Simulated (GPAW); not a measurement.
# Li K-edge XANES of Li2S (P6_3/mmc), part 3 of 3

Aim: the near-edge shape at the Li K edge of Li2S (P6_3/mmc), and what the core hole does to it.

GPAW 26.7.0; X-ray absorption from dipole matrix elements to empty bands, plane-wave PAW LDA.

So far. Step 5 (Spectrum with FCH, Li atom 3): The hole costs E(hole) − E(ground) = 54.54 eV, and the lowest empty level of the hole cell on the spectrum's mesh lies at 4.22 eV, which puts the zero at 58.76 eV. One term is added: -3.34 eV, since the hole is spin-paired here and a spin-polarised one costs that much less in the free atom (computed apart). The photon energy is then 55.42 eV. The tabulated edge of the element is 54.7 eV.

## (7) Spectrum with FCH, Li atom 3

This attempt departs from the first core-hole run: smearing (eV) to 1.5.

Input file xas.py:

```python
import numpy as np
from ase import Atoms
from ase.parallel import parprint, paropen
from gpaw import GPAW, PW, FermiDirac, Mixer, MixerDif, setup_paths
from gpaw.test import gen
setup_paths.insert(0, '.')
gen('Li', name='fch1s', xcname='LDA', corehole=(1, 0, 1), write_xml=True)
from gpaw.mpi import world
world.barrier()

atoms = Atoms('S6Li12',
    cell=[[0, 6.80576801, 0],
     [-5.89396799, 3.40288401, 0],
     [0, 0, 7.107135]],
    scaled_positions=[[0.33333333, 0.66666667, 0.75],
     [0.66666667, 0, 0.75],
     [0, 0.33333333, 0.75],
     [0.33333333, 0, 0.25],
     [0.66666667, 0.33333333, 0.25],
     [0, 0.66666667, 0.25],
     [0.33333333, 0, 0.592125],
     [0.66666667, 0.33333333, 0.592125],
     [0, 0.66666667, 0.592125],
     [0.33333333, 0, 0.907875],
     [0.66666667, 0.33333333, 0.907875],
     [0, 0.66666667, 0.907875],
     [0.33333333, 0.66666667, 0.407875],
     [0.66666667, 0, 0.407875],
     [0, 0.33333333, 0.407875],
     [0.33333333, 0.66666667, 0.092125],
     [0.66666667, 0, 0.092125],
     [0, 0.33333333, 0.092125]],
    pbc=True)
atoms.calc = calc = GPAW(legacy_gpaw=True, mode=PW(500, force_complex_dtype=True), xc='LDA', setups={6: 'fch1s'},
    kpts={'size': (3, 3, 2), 'gamma': True}, occupations=FermiDirac(1.5),
    charge=0, mixer=Mixer(0.1, 5, 50), maxiter=150,
    convergence={'density': 0.0001, 'eigenstates': 1e-6}, txt='scf.txt')
energy = atoms.get_potential_energy() + calc.get_reference_energy()
ef = calc.get_fermi_level()
out = dict(energy=energy, fermi=ef, forces=atoms.get_forces().tolist())
parprint(f'all-electron energy {energy:.4f} eV, Fermi level {ef:.4f} eV')
ev = np.array([[calc.get_eigenvalues(k, s) for k in range(len(calc.get_ibz_k_points()))] for s in range(calc.get_number_of_spins())])
out['homo'], out['lumo'], out['counts'] = ev[ev < ef].max(), ev[ev > ef].min(), sorted(set((ev < ef).sum((0, 2)).tolist()))
out['filled'] = (ev[:, 0] < ef).sum(1).tolist()

from ase.units import Ha
from gpaw.xas import dipole_matrix_elements
nb = int(calc.get_number_of_electrons() / 2) + 172
top, nb = nb, nb + 8 + nb // 12
nscf = calc.fixed_density(kpts={'size': (3, 3, 2), 'gamma': True}, nbands=nb,
    convergence={'bands': top, 'eigenstates': 5e-3}, maxiter=60, txt='nscf.txt')
cell = atoms.cell.array
ops = [cell.T @ U.T @ np.linalg.inv(cell.T) for U in nscf.wfs.kd.symmetry.op_scc]
filled = [24]  # bands filled in the ground state, by spin
E = np.arange(-6, 34, 0.1)
fwhm = np.interp(E, [4, 25], [0.9, 3.5])
Y, X, zero, highest = 0, 0, 1e9, 1e9
for spin in range(nscf.get_number_of_spins()):
    wfs = nscf.wfs
    mine = wfs.bd.get_slice()  # this rank's bands
    A = dipole_matrix_elements(wfs.setups[6])
    eps = np.zeros((wfs.kd.nibzkpts, nb))
    d = np.zeros((3, A.shape[1], wfs.kd.nibzkpts, nb), complex)
    for kpt in wfs.kpt_u:
        if kpt.s == spin and 6 in kpt.P_ani:
            eps[kpt.k, mine] = kpt.eps_n * Ha
            d[:, :, kpt.k, mine] = (kpt.weight * wfs.nspins / 2) ** 0.5 * np.inner(A, kpt.P_ani[6])
    world.sum(eps)
    world.sum(d)
    T = np.einsum('amkn,bmkn->abkn', d, d.conj()).real
    T = sum(np.einsum('ai,ijkn,bj->abkn', R, T, R) for R in ops) / len(ops)
    empty = np.ones_like(eps, bool) & (np.arange(nb) >= filled[spin])
    zero, highest = min(zero, eps[empty].min()), min(highest, eps[:, top - 1].min())
    lines = [(eps, T, empty)] if spin == 0 else lines + [(eps, T, empty)]
for eps, T, empty in lines:
    f = np.einsum('aakn->akn', T).reshape(3, -1)
    x = eps.ravel() - zero
    w = np.interp(x, E, fwhm) / 2.35482
    g = np.exp(-0.5 * ((E[:, None] - x) / w) ** 2) / (w * (2 * np.pi) ** 0.5)
    Y = Y + (f * empty.ravel()) @ g.T
    X = X + (f * ~empty.ravel()) @ g.T
out.update(E=E.round(2).tolist(), xas=Y.tolist(), xes=X.tolist(), zero=zero, valid=highest - zero, nk=len(eps), nb=nb)
for i in range(0, len(E), 10):
    parprint(f'{E[i]:7.2f}', *(f'{v:10.3e}' for v in Y[:, i]))
import json
with paropen('out.json', 'w') as f:
    json.dump(out, f)
```

Run with:

```
$ OMP_NUM_THREADS=1 mpirun -n 4 gpaw python xas.py
```

Numbers of over 12 decimals in the logs are rounded to 6 here.

What it wrote:

```text
Input parameters:
  convergence: {density: 0.0001,
                eigenstates: 1e-06}
  kpts: {gamma: True,
         size: (3, 3, 2)}
  maxiter: 150
  mixer: {backend: pulay,
          beta: 0.1,
          method: separate,
          nmaxold: 5,
          weight: 50}
  mode: {ecut: 500.0,
         force_complex_dtype: True,
         name: pw}
  occupations: {fixmagmom: False,
                name: fermi-dirac,
[...]
*p    :     0.626952
*d    :     0.000000
--------------------------------

Diagonalizing with gridspacing h=0.050

state   all-electron     PAW
-------------------------------
2s:      -0.451969    -0.451984
2p:      -0.373048    -0.373160
*d:                   -0.093511
*f:                   -0.020693
-------------------------------
all-electron energy -67359.2965 eV, Fermi level 3.3693 eV
[...]
32.00  1.170e-03  1.172e-03  9.768e-04
  33.00  1.208e-03  1.213e-03  1.048e-03
[key lines of the parts left out:]
Converged after 109 iterations.
Dipole moment: (-0.000035, 0.032686, -0.007738) |e|*Ang
Free energy:    -96.455808
Fermi level: 3.36930
```

Run time: 2.9 min. Hardware: 4 MPI ranks of Intel Xeon Platinum 8488C (Sapphire Rapids), shared host; peak memory 0.39 GiB; 12 min of CPU time.

The run finished. A setting was moved off its sound value on purpose, so it serves as a test and not as the result.

The fault put into the input: the smearing is far too wide.

This run also has another mesh (3×3×2 against 3×3×3), so part of the 21 % r.m.s. difference comes from the mesh. Another feature, at 2.8 eV (2.25), becomes the highest below 16 eV; the one at 1.0 eV (3.11) is now at 1.1 eV (2.19).

```csv
E (eV),first run,this run
-2.0,0.00,0.00
-0.5,0.04,0.04
1.0,3.11,2.15
2.5,1.71,2.09
4.0,0.99,1.00
5.5,0.65,0.88
7.0,0.97,0.79
8.5,0.95,1.08
10.0,0.99,0.94
11.5,0.84,0.94
13.0,0.76,0.79
14.5,0.73,0.85
16.0,0.66,0.67
17.5,0.66,0.66
19.0,0.60,0.65
20.5,0.49,0.58
22.0,0.41,0.47
23.5,0.38,0.40
25.0,0.38,0.38
26.5,0.33,0.35
28.0,0.29,0.30
29.5,0.29,0.30
```

## (8) What the core hole does

Both curves are counted from their own zero, so only the shift of weight within the empty states shows.

```csv
E (eV),no hole,FCH
-2.0,0.00,0.00
-1.0,0.00,0.00
0.0,0.14,0.45
1.0,0.67,3.11
2.0,0.52,1.61
3.0,1.34,1.74
4.0,1.49,0.99
5.0,1.06,0.81
6.0,0.71,0.65
7.0,1.00,0.97
8.0,1.07,0.89
9.0,0.90,1.02
10.0,1.14,0.99
11.0,1.24,0.86
12.0,1.11,0.84
13.0,1.09,0.76
14.0,1.06,0.74
15.0,1.06,0.71
16.0,1.06,0.66
17.0,1.01,0.66
18.0,0.97,0.66
19.0,0.93,0.60
20.0,0.90,0.53
21.0,0.84,0.46
22.0,0.74,0.41
23.0,0.66,0.39
24.0,0.61,0.39
25.0,0.57,0.38
26.0,0.51,0.35
27.0,0.44,0.32
28.0,0.37,0.29
29.0,0.32,0.28
30.0,0.30,0.30
```

With each curve scaled to its own mean, the area from −2 to 6 eV with the hole is 9.1 against 5.5, and the centre of weight from −1 to 20 eV moves by -2.5 eV: the hole pulls the absorber's empty states down.

## (9) Results

```yaml
absorber_and_edge: Li K, atom 3 of the ground-state input (counted from 1)
surroundings: 1 Li at 2.24 Å, 1 S at 2.43 Å, 3 S at 2.53 Å and 3 Li at 2.62 Å (8-fold, site symmetry 3m)
highest_intensity_below_16_ev: 1.0 eV above the zero, height 3.11
photon_energy_of_the_zero_with_the_added_terms: 55.4 eV (raw 58.8 eV; LDA puts this hole about 1 eV below PBE, itself good to a few eV)
```

What this shows: The Li K edge of atom 3, with 1 Li at 2.24 Å, 1 S at 2.43 Å, 3 S at 2.53 Å and 3 Li at 2.62 Å (8-fold, site symmetry 3m), has its highest intensity of the first 16 eV at 1.0 eV above the zero, near 56 eV in photon energy (LDA puts this hole about 1 eV below PBE, itself good to a few eV), 3.1 times the mean level of the first 20 eV (Gaussian full width 0.9 eV up to 4 eV, rising linearly to 3.5 eV at 25 eV). With each curve scaled to its own mean, the area from −2 to 6 eV with the hole is 9.1 against 5.5, and the centre of weight from −1 to 20 eV moves by -2.5 eV: the hole pulls the absorber's empty states down. Changing the core hole from full to half alters the shape by 40 % r.m.s., so the choice matters here. At the Li K edge of atom 3 polarisation matters most near 1.7 eV, where the curves differ by 1.8 on this scale. The mesh is coarse (0.36 Å⁻¹ between points), so small maxima may be mesh ripples. The structure is a computed Materials Project entry and may be a hypothetical form.

[Banner, clock and machine lines of the logs are left out without a mark of their own.]

[Logs are printed without paths, hosts, clocks, repeated set-up lines and the standing remarks that a program may print on its own settings, such as how far it seeks lower states.]

[Hosts, paths, dates, database ids (printed as entryN), source tags and the programs' standing remarks are cut or masked in the printed files.]

[Lists of maxima count a maximum above −3 eV only where it reaches 4 % of the highest in the window and stands out from its surroundings by 2 % of it (1.5 % where it reaches 55 %); shoulders and weaker maxima are passed over, and of the rest the first, up to two pre-edge ones and the few strongest are named.]
